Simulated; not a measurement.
Entries from a set of simulations; values are calculated unless marked as measured.

### The energy per atom of KVO3 (Pbcm)

Symmetry: Pbcm, No. 57, orthorhombic system. The conventional cell has a = 5.182 Å, b = 10.636 Å, c = 5.669 Å, α = 90.00°, β = 90.00°, γ = 90.00°. Nearest to K lie 10 O at 2.70 to 3.43 Å and 1 V at 3.46 Å. Nearest to V lie 4 O at 1.64 to 1.80 Å. Nearest to O lie 3 V at 1.64 to 3.46 Å and 4 K at 2.70 to 3.43 Å. Nearest to O lie 1 V at 1.65 Å and 4 K at 2.74 to 3.10 Å. Nearest to O lie 2 V at 1.80 Å and 2 K at 2.77 Å. Farther neighbours and most contacts between anions are not listed.

```
method                                                     : plane-wave PAW DFT, PBEsol; relaxation of a reference phase for chemical potentials; PAW set soft_1
program                                                    : unnamed code
settings                                                   : cutoff 420 eV, 5×3×5 k-mesh, smearing width 0.01 eV, PAW set soft 1
cost                                                       : 1 run, 57 s in all on 4 threads of Arm Neoverse V1, shared host (the runs of this entry)
formation energy from K (bcc), V (bcc) and O (O2 molecule) : -2.374 eV/atom
volume per atom, start and end                             : 15.66 and 15.62 Å³
cell vectors at the end, lengths                           : 5.182, 10.636, 5.669 Å
```

The cell shrank by 0.3 % in volume. First to last step the energy falls by 0.032 eV, across changes of basis; the largest move, 0.020 Å, is that of O9 and 3 other atoms alike.

**The energy per atom of CaGeO3 (P-1)**

The cell holds 30 atoms: 6 Ca, 6 Ge and 18 O. Cell: a = 7.293 Å, b = 7.534 Å, c = 8.124 Å, α = 103.5°, β = 94.8°, γ = 90.1°.

```
method                                                           : plane-wave PAW DFT, PBEsol; relaxation of a reference phase for chemical potentials; PAW set soft_1
program                                                          : unnamed code
settings                                                         : cutoff 420 eV, 4×4×4 k-mesh, smearing width 0.01 eV, PAW set soft 1
cost                                                             : 1 run, 7.1 min in all on 4 threads of Arm Neoverse V1, shared host (the runs of this entry)
formation energy from Ca (fcc), Ge (diamond) and O (O2 molecule) : -2.380 eV/atom
volume per atom, start and end                                   : 14.55 and 14.42 Å³
cell vectors at the end, lengths                                 : 7.293, 7.534, 8.124 Å
```

The cell shrank by 0.9 % in volume. First to last step the energy falls by 0.045 eV, across changes of basis; the largest move, 0.037 Å, is that of O14 and 1 other atom alike.

[Logs are printed without paths, hosts, clocks, repeated set-up lines and the standing remarks that a program may print on its own settings, such as how far it seeks lower states.]

[Hosts, paths, dates, database ids (printed as entryN), source tags and the programs' standing remarks are cut or masked in the printed files.]
